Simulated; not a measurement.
Computed results, one entry a study.

### λ, α²F and ρ(T) of GeRh (Pnma)

It takes space group Pnma (No. 62, orthorhombic). The conventional cell has a = 5.584 Å, b = 3.317 Å, c = 6.301 Å, α = 90.00°, β = 90.00°, γ = 90.00°. Ge has 6 Rh at 2.45 to 2.53 Å nearest. Nearest to Rh lie 6 Ge at 2.45 to 2.53 Å. Farther neighbours are not listed.

```yaml
method: DFT LDA, scalar-relativistic, plane waves, PAW; PAW set soft_1
program: unnamed code
settings_of_one_run: cutoff 420 eV, 4×6×4 k-mesh, Methfessel-Paxton occupations, smearing width 0.2 eV, 12×16×8 scattering mesh, 2×2×1 q-mesh, PAW set soft 1
cost: 6 runs, 18 min in all on 8 threads of Arm Neoverse V2, shared host (the runs of this entry)
notes: The q mesh has one point along an axis, so branches along it are rough. The resistivity is not converged: the component that moves most changes by 11 % between the two finest meshes at 300 K. At 800 K the mean free path from ρℓ/ρ falls to about 0.97 nm in the direction where it is shortest, a few atomic spacings, where real metals begin to saturate below the Boltzmann values. In the run quoted no mode is imaginary at the wavevectors of the 2×2×1 mesh; wavevectors off that mesh are interpolated. The q mesh has a single point along one axis, so the branches along it come from the interpolation and are rough. Only scattering by harmonic phonons counts; impurities, grain boundaries and thermal expansion are left out.
run: LDA, q 2×2×1, k 4×6×4, scattering 12×16×8 (scattering mesh 12×16×8)
coupling_constant_lambda: 0.622
log_mean_phonon_energy_omega_log: 11.5 meV
states_at_the_fermi_level: 1.90 states/eV/spin/cell
resistivity_at_300_k: 101, 18.2, 62.9 μΩ cm (xx, yy, zz)
drude_plasma_energy: 2.62, 5.88, 3.47 eV (xx, yy, zz)
resistivity_times_mean_free_path: 28.9, 7.13, 18.9 × 10⁻¹⁶ Ω m² (xx, yy, zz)
hall_coefficient_at_300_k: 39, 29, 40 (field along x, y, z) × 10⁻¹¹ m³/C
change_between_its_two_finest_scattering_meshes: λ 10 %, resistivity at 300 K 11 %
time_of_that_run: 7.3 min
```

On the last rung that gave a resistivity at the base settings (q 2×2×1, k 4×6×4, scattering 12×16×8), GeRh (Pnma) has λ = 0.62 and a phonon-limited resistivity of 60.7 μΩ cm at 300 K. The Sommerfeld coefficient follows from γ = (π²/3) k_B² N(E_F)(1 + λ) with both spins counted, 3.64 with the factor and 2.24 without (mJ/(mol K²), run with scattering mesh 12×16×8).

[Logs are printed without paths, hosts, clocks, repeated set-up lines and the standing remarks that a program may print on its own settings, such as how far it seeks lower states.]

[Hosts, paths, dates, database ids (printed as entryN), source tags and the programs' standing remarks are cut or masked in the printed files.]
